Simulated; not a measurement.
## NiI2: Hubbard U from linear response

Wanted: U for Ni in NiI2 without fitting to experiment, with its cost and its spread between recipes.

Main program and level: unnamed code; functionals named at each step; plane waves, U on orthogonalised atomic orbitals unless named otherwise, collinear spin, no spin–orbit coupling.

The database entry behind the starting cell differs from later determinations by our own check (an axis about 0.9 % short against later determinations), so it need not match the best structure at ambient conditions.

**1. The starting structure**

It takes space group R-3m (No. 166, trigonal). Conventional cell: a = 3.892 Å, b = 3.892 Å, c = 19.634 Å, α = 90.00°, β = 90.00°, γ = 120.00°. Ni has 6 I at 2.78 Å nearest. Nearest to I lie 3 Ni at 2.78 Å. Farther neighbours and most contacts between anions are not listed.

**2. The magnetic state**

The response depends on the magnetic state, so a state is chosen first, with a typed U.

2 starts were run under PBE with U = 6.12 eV on Ni d, ortho-atomic projectors; the lowest per atom is taken, and its run is shown. Energies are taken at zero occupation width.

input.yaml

```yaml
crystal:
  lattice:
    - [1.946, 1.123523624, 6.544666667]
    - [-1.946, 1.123523624, 6.544666667]
    - [0.0, -4.494094496, 13.089333334]
  atoms:
    - { symbol: Ni, position: [0.0, 0.0, 0.0], spin: 2.0 }
    - { symbol: Ni, position: [0.0, 0.0, 0.5], spin: -2.0 }
    - { symbol: I, position: [0.25, 0.25, 0.125] }
    - { symbol: I, position: [0.25, 0.25, 0.625] }
    - { symbol: I, position: [0.75, 0.75, 0.375] }
    - { symbol: I, position: [0.75, 0.75, 0.875] }
magnetization:
  spin_polarized: true
kpoints:
  mp_grid: { grid: [8, 8, 4] }
hamiltonian:
  xc: pbe
  hubbard:
    sites: [{ species: Ni, l: d, u_eff: 6.12 }]
    projectors: ortho-atomic
scf:
  occupations: { method: fermi_dirac, width: 0.05 }
output:
  eigenvalues: true
  write_density: true
  write_potential: true
  elf: true
  volumetric_format: npy
```

Run with:

```console
dft run input.yaml --threads 4 --pin off --max-ram 8192MiB --backend cpu --events-out ev --progress --plain --runs-dir out
```

Numbers of over 12 decimals in the logs are rounded to 6 here.

Log:

```text
Engine: dft, aarch64-unknown-linux-gnu
Pseudopotentials: kind: paw
Pseudopotential: Ni, paw, valence charge 18, recommended cutoff 420 eV (normal), Ni.paw
Pseudopotential: I, paw, valence charge 17, recommended cutoff 420 eV (normal), I.paw
Functional definition: PBE
  parameter kappa = 0.804
  parameter beta = 0.066725
  exchange = pbe_x(kappa = kappa, mu = beta*pi^2/3)
  correlation = pbe_c(beta = beta)
Crystal: 6 atoms, lattice volume = 171.709 Å³
Basis set: ecut = 420 eV, 3379 PW (Γ)
Bands: 65, of which v1, the nominal top of the filled ones, is band 52 counted from 1 (51 counted from 0)
Symmetry: 4 space group operations
Space group: C2/m (ITA 12), of the structure as read, at distance tolerance 5.6e-5 Å
Magnetic group: BNS 12.63 (UNI 70), of the structure as read, at distance tolerance 5.6e-5 Å
k-points: 78 of 256
Non-local potential: Ni, projectors of the file, l = 0: 3, l = 1: 2, l = 2: 3, l = 3: 1
Non-local potential: I, projectors of the file, l = 0: 2, l = 1: 2, l = 2: 2, l = 3: 2
PAW form: soft (Blöchl's): semilocal exchange-correlation on the pseudo side does not see the compensation charge
PAW one-centre angular grid: Ni, 590 points (default); XC on 64 Gauss nodes
PAW one-centre angular grid: I, 590 points (default); XC on 64 Gauss nodes
Initial density: superposition of atomic densities (chi_scale 0.1, normalization cell, long waves kept (reshape's long-wave potential 0.11 eV rms))
Starting moments: Σ|m| = 4 μB on 2 of 6 sites
Starting magnetic order: antiferromagnet; a translation exchanges its spin sublattices: spin-degenerate at every k-point
[...]
Magnetization: 0.0000 μB (52.0000 up, 52.0000 down)
Absolute magnetization: 3.6779 μB (∫|ρ↑−ρ↓|, with the PAW one-centre terms)
Spin contamination: 1.9862 ħ² per cell (⟨S²⟩ above its minimum at these occupations)
Per-site moments (μB) at R_I (Å): [(1.531002, 1.146591), (-1.531002, 1.146591), (0.048632, 1.146591), (-0.048632, 1.146591), (-0.048632, 1.146591), (0.048632, 1.146591)]
Free energy (F): -41728.517399 eV
Harris-Foulkes:  -41728.517399 eV  (|F-HF|=7.79e-9)
Internal energy: -41728.517398 eV  (E = F + TS)
E sigma→0 (E₀):  -41728.517399 eV
Entropy (-TS):   -0.000001 eV (-0.000 meV/atom)
Fermi energy:    8.747319 eV
--- Per-component energies (eV) ---
  E_band       = -2356.612175
  E_kinetic    = 1307.996462
  E_local      = -18003.893600  (includes V_loc(G=0)·N_el)
  E_nonlocal   = 920.993312
  E_hartree    = 8458.408007
  E_xc         = -676.202380
  E_vxc        = -725.489976  (∫ρ·V_xc dr)
  E_hubbard    = 2.531104  (on-site DFT+U / exact-exchange correction)
  E_vhub       = -46.911354  (the Hubbard potential's part of the band-sum identity)
  E_paw        = -22531.003165  (= ΣΔE_a)
  E_vpaw       = -2726.122570  (= ΣTr[D̂ρ^β])
  E_aug_tail   = 0.000995  (compensation charges beyond the density's cutoff)
  E_ewald      = -11207.348133
  E_smearing   = -0.000001  (= −TS)
  E_closure    = -0.000000  (closes the sum)
  Σ components = -41728.517399   (vs F -41728.517399, Δ=0.00e0)
--- Band table (eV; the first three rows and the last of 156) ---
  k-point 0 ↑: bands = [... 48 lower, 7.8244, 7.8390, 8.0137, 8.0156, 9.7002, 9.7380, 11.6534, 11.9990, ... 9 higher]
  k-point 1 ↑: bands = [... 48 lower, 7.3012, 7.6884, 7.7698, 7.9044, 9.6259, 9.6744, 11.8647, 12.6439, ... 9 higher]
  k-point 2 ↑: bands = [... 48 lower, 7.2373, 7.3284, 7.6778, 7.8202, 9.5886, 9.6523, 12.3748, 12.5186, ... 9 higher]
  k-point 77 ↓: bands = [... 48 lower, 6.9887, 7.1263, 7.1787, 8.1581, 9.5053, 9.8520, 12.0177, 12.1695, ... 9 higher]
Occupation matrices written to <dir>
[key lines of the parts left out:]
SCF converged after 22 iterations
```

Run time: 3.2 min. Hardware: 4 threads of Arm Neoverse V2, shared host; peak memory 6.5 GiB; 13 min of CPU time.

```tsv
start	atoms	final state	energy (meV an atom)
parallel +	3	ferromagnetic	0.3
compensated q=(0,0,1/2) +−	6	antiferromagnetic	0.0
```

Spin moment in the sphere by atom:

```tsv
atom	spin moment in the sphere (μB)
Ni1	1.53
Ni2	-1.53
I3	0.05
I4	-0.05
I5	-0.05
I6	0.05
```

Spin density of the compensated q=(0,0,1/2) +− start:

Spin density in the ac plane at fractional y = 0.000, with atoms of Ni within 0.2 Å of it.

Ten even steps from '0' (-3.7 e/Å³) to '9' (3.7 e/Å³), each cell a mean:
```
8865545555555544455
5555554555555544445
4555554455555555444
4445554445555555544
4455444444555555554
4444554444555455555
5444444445555544555
5544444444555555445
5554444444455444445
5555444444445444444
4555554444444544433
0444544444444454430
1134454444444455544
4444445444444455554
5444445544444444555
5554445554444444455
5544555555444444445
5555445555444544444
4555555554444455444
4455555555444444554
4445555555544555554
4444555555554555555
5444445555555455566
9555455555555545569
```
Columns run along a (6.9 Å), rows up along c (13.8 Å). Atoms in or near the plane, at fractional coordinates: Ni at (0.00, 0.00), Ni at (0.00, 0.50).

**3. PBE**

A run without U, to see what the plain functional makes of this start.

input.yaml, the sections that differ from step 2:

```yaml
crystal:
  lattice:
    - [1.946, 1.123523624, 6.544666667]
    - [-1.946, 1.123523624, 6.544666667]
    - [0.0, -4.494094496, 13.089333334]
  atoms:
    - { symbol: Ni, position: [0.0, 0.0, 0.0], spin: 1.7 }
    - { symbol: Ni, position: [0.0, 0.0, 0.5], spin: -1.7 }
    - { symbol: I, position: [0.25, 0.25, 0.125] }
    - { symbol: I, position: [0.25, 0.25, 0.625] }
    - { symbol: I, position: [0.75, 0.75, 0.375] }
    - { symbol: I, position: [0.75, 0.75, 0.875] }
hamiltonian:
  xc: pbe
output:
  eigenvalues: true
# magnetization, kpoints, scf: as in step 2
```

Log:

```text
[...]
Crystal: 6 atoms, lattice volume = 171.709 Å³
Basis set: ecut = 420 eV, 3379 PW (Γ)
Bands: 65, of which v1, the nominal top of the filled ones, is band 52 counted from 1 (51 counted from 0)
Symmetry: 4 space group operations
[...]
k-points: 78 of 256
[...]
Starting moments: Σ|m| = 3.4 μB on 2 of 6 sites
[...]
SCF iter   1: F=—  HF=-41730.475789 eV  |F-HF|=—  |Δ(HF+E_count)|=         —  Δρ=1.02e-1 (↑1.02e-1 ↓1.02e-1)  dr2=4.82e1  dr2_m=7.40e0  M=0.000 μB ∫|m|=0.800 μB  β_m=0.30  ethr=3.10e-3  ⟨swp⟩=6.9  Hψ=19999  notcnv=0  defer=111
[...]
SCF iter  14: F=-41731.546381 eV  HF=-41731.546381 eV  |F-HF|=1.64e-8  |Δ(HF+E_count)|=   1.90e-8  Δρ=2.43e-6 (↑2.43e-6 ↓2.43e-6)  dr2=2.37e-8  dr2_m=3.93e-9  M=0.000 μB ∫|m|=3.353 μB  ethr=3.76e-11  ⟨swp⟩=11.8  Hψ=22164  notcnv=0
SCF 1 converged in 14 iterations: F = -41731.546381 eV  dr2 = 2.37e-8
[...]
SCF converged after 14 iterations
Magnetization: 0.0000 μB (52.0000 up, 52.0000 down)
Absolute magnetization: 3.3490 μB (∫|ρ↑−ρ↓|, with the PAW one-centre terms)
[...]
Per-site moments (μB) at R_I (Å): [(1.244703, 1.146591), (-1.244703, 1.146591), (0.066754, 1.146591), (-0.066754, 1.146591), (-0.066754, 1.146591), (0.066754, 1.146591)]
Free energy (F): -41731.546381 eV
[...]
Internal energy: -41731.541141 eV  (E = F + TS)
E sigma→0 (E₀):  -41731.543761 eV
Entropy (-TS):   -0.005240 eV (-0.873 meV/atom)
Fermi energy:    8.578394 eV
[...]
--- Band table (eV; the first three rows and the last of 156) ---
  k-point 0 ↑: bands = [... 48 lower, 7.9246, 7.9297, 7.9626, 8.2209, 9.1713, 9.2037, 11.8384, 12.0646, ... 9 higher]
  k-point 1 ↑: bands = [... 48 lower, 7.5453, 7.8532, 7.9186, 8.1588, 8.9916, 9.1502, 12.0356, 12.7189, ... 9 higher]
  k-point 2 ↑: bands = [... 48 lower, 7.5535, 7.6894, 7.9422, 8.0924, 8.9463, 9.1073, 12.5398, 12.6400, ... 9 higher]
  k-point 77 ↓: bands = [... 48 lower, 7.5635, 7.6224, 7.6588, 8.4220, 8.8116, 9.3591, 12.1734, 12.2852, ... 9 higher]
```

Wall time 21 s (4 threads); peak memory 1.4 GiB; 83 s of CPU time.

Read from the output:

```yaml
magnetization: 0 μB
final_state: antiferromagnetic
largest_moment: 1.245 μB
```

**4. A changed input**

The input is changed on purpose, to see how the run answers a poor choice.

input.yaml: that of step 3 with these lines changed.

```diff
@@ -6,3 +6,3 @@
   atoms:
-    - { symbol: Ni, position: [0.0, 0.0, 0.0], spin: 1.7 }
+    - { symbol: NIx, position: [0.0, 0.0, 0.0], spin: 1.7 }
     - { symbol: Ni, position: [0.0, 0.0, 0.5], spin: -1.7 }
@@ -20,2 +20,3 @@
   occupations: { method: fermi_dirac, width: 0.05 }
+  max_iter: 60
 output:
```

Log:

```text
Error: YAML parse error: error: line 7 column 17: `NIx` is not an element symbol (H … Og, case-exact)
 --> <input>:7:17
  |
5 |     - [0.0, -4.494094496, 13.089333334]
6 |   atoms:
7 |     - { symbol: NIx, position: [0.0, 0.0, 0.0], spin: 1.7 }
  |                 ^ `NIx` is not an element symbol (H … Og, case-exact)
8 |     - { symbol: Ni, position: [0.0, 0.0, 0.5], spin: -1.7 }
9 |     - { symbol: I, position: [0.25, 0.25, 0.125] }
  |
```

Elapsed: 0.02 s, on 4 threads; peak memory 0.02 GiB.

The program refused the input before any cycle.

The program's message: “Error: YAML parse error: error: line 7 column 17: `NIx` is not an element symbol (H … Og, case-exact)”

The change that led to it: crystal.atoms[0].symbol = "NIx".

**5. PBE, one cell**

The cheapest recipe shifts the site in the one cell.

input.yaml: that of step 4 with these lines changed.

```diff
@@ -6,3 +6,3 @@
   atoms:
-    - { symbol: NIx, position: [0.0, 0.0, 0.0], spin: 1.7 }
+    - { symbol: Ni, position: [0.0, 0.0, 0.0], spin: 1.7 }
     - { symbol: Ni, position: [0.0, 0.0, 0.5], spin: -1.7 }
@@ -15,8 +15,10 @@
 kpoints:
-  mp_grid: { grid: [8, 8, 4] }
+  mp_grid: { grid: [5, 5, 3] }
 hamiltonian:
   xc: pbe
+  hubbard:
+    sites: [{ species: Ni, l: d, u_eff: linear-response }]
+    projectors: ortho-atomic
 scf:
   occupations: { method: fermi_dirac, width: 0.05 }
-  max_iter: 60
 output:
```

Log:

```text
[...]
davidson cushion auto → off  (block headroom 13 ≥ Hubbard manifold empty extent 2; pin scf.eigensolver.cushion to override)
LR-U cycle 1: input U_eff = [0.000, 0.000] eV
Crystal: 6 atoms, lattice volume = 171.709 Å³
Basis set: ecut = 420 eV, 3379 PW (Γ)
Bands: 65, of which v1, the nominal top of the filled ones, is band 52 counted from 1 (51 counted from 0)
Symmetry: 4 space group operations
[...]
k-points: 24 of 75
[...]
Starting moments: Σ|m| = 3.4 μB on 2 of 6 sites
[...]
SCF iter  26: F=-41731.540659 eV  HF=-41731.540659 eV  |F-HF|=1.46e-11  |Δ(HF+E_count)|=  7.28e-12  Δρ=9.71e-9 (↑9.71e-9 ↓9.71e-9)  dr2=9.88e-13  dr2_m=4.79e-14  M=0.000 μB ∫|m|=3.353 μB  ethr=2.52e-12 (applied; sched 1.00e-12)  ⟨swp⟩=2.0  Hψ=2827  notcnv=0
SCF 1 converged in 26 iterations: F = -41731.540659 eV  dr2 = 9.88e-13
[...]
SCF 2 converged in 11 iterations: F = -41731.431786 eV  dr2 = 2.05e-12
[...]
SCF 3 converged in 11 iterations: F = -41731.649553 eV  dr2 = 1.76e-12
[...]
LR-U cycle 1: largest |computed − input| of the U and V asked for = 5.4455 eV
LR-U result after 1 cycle(s), on one cell, whose images are shifted too, at d_alpha = 0.0125 eV:
  orbit [0]: n₀ = 8.7107, χ₀ = -0.4263 eV⁻¹, χ = -0.1282 eV⁻¹, U = 5.446 eV, projected Ū = 5.446 eV over the magnetic orbit of site 0 (written back: yes)
[...]
Signs of the perturbation — the screened responses to the two lie 0.02 % off their mean on orbit [0]
[...]
SCF 4 converged in 22 iterations: F = -41728.797553 eV  dr2 = 1.94e-8
Symmetry: 2 space group operations
k-points: 38 of 75
[...]
SCF converged after 22 iterations
Magnetization: 0.0000 μB (52.0000 up, 52.0000 down)
Absolute magnetization: 3.6480 μB (∫|ρ↑−ρ↓|, with the PAW one-centre terms)
[...]
Per-site moments (μB) at R_I (Å): [(1.494499, 1.146591), (-1.494499, 1.146591), (0.052637, 1.146591), (-0.052637, 1.146591), (-0.052637, 1.146591), (0.052637, 1.146591)]
Free energy (F): -41728.797553 eV
[...]
Internal energy: -41728.797550 eV  (E = F + TS)
E sigma→0 (E₀):  -41728.797551 eV
Entropy (-TS):   -0.000004 eV (-0.001 meV/atom)
Fermi energy:    8.690815 eV
[...]
--- Band table (eV; the first three rows and the last of 48) ---
  k-point 0 ↑: bands = [... 48 lower, 7.8260, 7.8331, 8.0024, 8.0052, 9.6052, 9.6395, 11.6819, 12.0125, ... 9 higher]
  k-point 1 ↑: bands = [... 48 lower, 7.1456, 7.5798, 7.7240, 7.8603, 9.4943, 9.5648, 12.0455, 12.8042, ... 9 higher]
  k-point 2 ↑: bands = [... 48 lower, 6.7076, 7.4142, 7.5874, 7.7217, 9.3270, 9.6085, 12.2857, 12.7455, ... 9 higher]
  k-point 23 ↓: bands = [... 48 lower, 6.7870, 6.9190, 7.2330, 7.6501, 9.3180, 9.6277, 11.9154, 12.4539, ... 9 higher]
Occupation matrices written to <dir>
```

Run time: 89 s. Hardware: 4 threads; peak memory 2.4 GiB; 5.8 min of CPU time.

The response of each shell:

```tsv
site	electrons	χ₀ (1/eV)	χ (1/eV)	U (eV)
Ni1	8.711	-0.4264	-0.1282	5.45
Ni2	8.711	-0.4264	-0.1282	5.45
```

For Ni1 the on-site elements alone give 1/χ₀ − 1/χ = 5.46 eV, the inverses of the full matrices 5.41 eV, and the program reports 5.45 eV, after an interpolation towards a dense mesh that it makes on unshifted meshes and on single cells of several shells. The state, moments and gap printed next belong to the closing SCF at this U.

This step gave:

- magnetization: 0 μB
- final state: antiferromagnetic
- largest moment: 1.494 μB

U on Ni is 5.45 eV. All images of the site are shifted together here, so the value is not converged.

**6. PBE, q-mesh 2×2×1**

A mesh of wavevectors stands for a supercell in which the shifted site is farther from its images.

input.yaml: that of step 5 with these lines changed.

```diff
@@ -15,3 +15,3 @@
 kpoints:
-  mp_grid: { grid: [5, 5, 3] }
+  mp_grid: { grid: [6, 6, 3] }
 hamiltonian:
@@ -21,2 +21,3 @@
     projectors: ortho-atomic
+    lr: { qmesh: [2, 2, 1] }
 scf:
```

Log:

```text
[...]
LR-U cycle 1: input U_eff = [0.000, 0.000] eV
Crystal: 6 atoms, lattice volume = 171.709 Å³
Basis set: ecut = 420 eV, 3379 PW (Γ)
Bands: 65, of which v1, the nominal top of the filled ones, is band 52 counted from 1 (51 counted from 0)
Symmetry: 4 space group operations
[...]
k-points: 34 of 108
[...]
Starting moments: Σ|m| = 3.4 μB on 2 of 6 sites
[...]
SCF iter  25: F=-41731.543813 eV  HF=-41731.543813 eV  |F-HF|=1.46e-11  |Δ(HF+E_count)|=    0.00e0  Δρ=2.89e-8 (↑2.89e-8 ↓2.89e-8)  dr2=4.26e-12  dr2_m=3.84e-14  M=0.000 μB ∫|m|=3.354 μB  ethr=2.52e-12 (applied; sched 1.00e-12)  ⟨swp⟩=2.0  Hψ=4009  notcnv=0
SCF 1 converged in 25 iterations: F = -41731.543813 eV  dr2 = 4.26e-12
[...]
LR-U reference ψ shed before the perturbed-orbit SCFs — 0.22 GiB of wavefunction and exchange-operator storage released
NSCF: frozen V_eff on 34 k-points
[...]
DFPT response loops at q = (0, -0.5, 0) (fractional): preconditioner auto → Kerker (q_TF=auto, 2.510 Å⁻¹) (partly filled bands, converged f_vac=0.060); β = 1.00, the filter's whole step (`scf.mixing.beta` (0.30) is not read by the response loops under this deck's `scf.mixing.preconditioner`; to damp them name `kerker` or `kerker_dos`, under which they read `scf.mixing.beta`, and type it under 1.00, their step now; both keys bind the ground state too); Broyden in place of MSR1
[...]
LR-U cycle 1: largest |computed − input| of the U and V asked for = 5.6016 eV
LR-U result after 1 cycle(s), on the 2×2×1 q mesh at shift [0, 0, 0]:
[...]
q = [0.0000, 0.0000, 0.0000], weight 0.2500: sites [0] shifted on 34 pairs of k-points with 65 bands, 9 passes, the loops' stops and last bands leave some 5.0e-5 eV⁻¹ in χ
[...]
SCF 2 converged in 22 iterations: F = -41728.732567 eV  dr2 = 3.20e-8
Symmetry: 2 space group operations
k-points: 56 of 108
[...]
SCF 3 converged in 4 iterations: F = -41728.732567 eV  dr2 = 6.70e-9
[...]
SCF converged after 22 iterations
Magnetization: 0.0000 μB (52.0000 up, 52.0000 down)
Absolute magnetization: 3.6530 μB (∫|ρ↑−ρ↓|, with the PAW one-centre terms)
[...]
Per-site moments (μB) at R_I (Å): [(1.502588, 1.146591), (-1.502588, 1.146591), (0.050986, 1.146591), (-0.050986, 1.146591), (-0.050986, 1.146591), (0.050986, 1.146591)]
Free energy (F): -41728.732567 eV
[...]
Internal energy: -41728.732564 eV  (E = F + TS)
E sigma→0 (E₀):  -41728.732566 eV
Entropy (-TS):   -0.000003 eV (-0.000 meV/atom)
Fermi energy:    8.717406 eV
[...]
--- Band table (eV; the first three rows and the last of 68) ---
  k-point 0 ↑: bands = [... 48 lower, 7.8290, 7.8309, 8.0049, 8.0073, 9.6325, 9.6538, 11.6755, 12.0096, ... 9 higher]
  k-point 1 ↑: bands = [... 48 lower, 7.1461, 7.5785, 7.7246, 7.8597, 9.5099, 9.5930, 12.0395, 12.7997, ... 9 higher]
  k-point 2 ↑: bands = [... 48 lower, 6.9328, 7.4979, 7.6676, 7.7730, 9.3764, 9.6256, 12.2581, 12.8103, ... 9 higher]
  k-point 33 ↓: bands = [... 48 lower, 6.9592, 7.3960, 7.4171, 8.1650, 9.5102, 9.7905, 11.3160, 12.9721, ... 9 higher]
Occupation matrices written to <dir>
```

Run time: 6.6 min. Hardware: 4 threads; peak memory 3.3 GiB.

The response of each shell:

```tsv
site	electrons	χ₀ (1/eV)	χ (1/eV)	U (eV)
Ni1	8.711	-0.4542	-0.1281	5.60
Ni2	8.711	-0.4542	-0.1281	5.60
```

For Ni1 the on-site elements alone give 1/χ₀ − 1/χ = 5.61 eV, the inverses of the full matrices 5.59 eV, and the program reports 5.60 eV, after an interpolation towards a dense mesh that it makes on unshifted meshes and on single cells of several shells. The state, moments and gap printed next belong to the closing SCF at this U.

This step gave:

* magnetization: 0 μB
* final state: antiferromagnetic
* largest moment: 1.503 μB

U on Ni is 5.60 eV here against 5.45 eV (+3 %) in the run that differs in the way the response is sampled and in its k-mesh (PBE, one cell), at 4.5 times its CPU time.

(Part 1 of 2 ends here.)

[Logs and program files are shortened in this print: banners, set-up blocks, solver, clock and traceback lines can be left out without a mark of their own.]

[Logs are printed without paths, hosts, clocks, repeated set-up lines and the standing remarks that a program may print on its own settings, such as how far it seeks lower states.]

[Hosts, paths, dates, database ids (printed as entryN), source tags and the programs' standing remarks are cut or masked in the printed files.]

[Where a cell is said to come from a database of computed structures, the database is the Materials Project.]
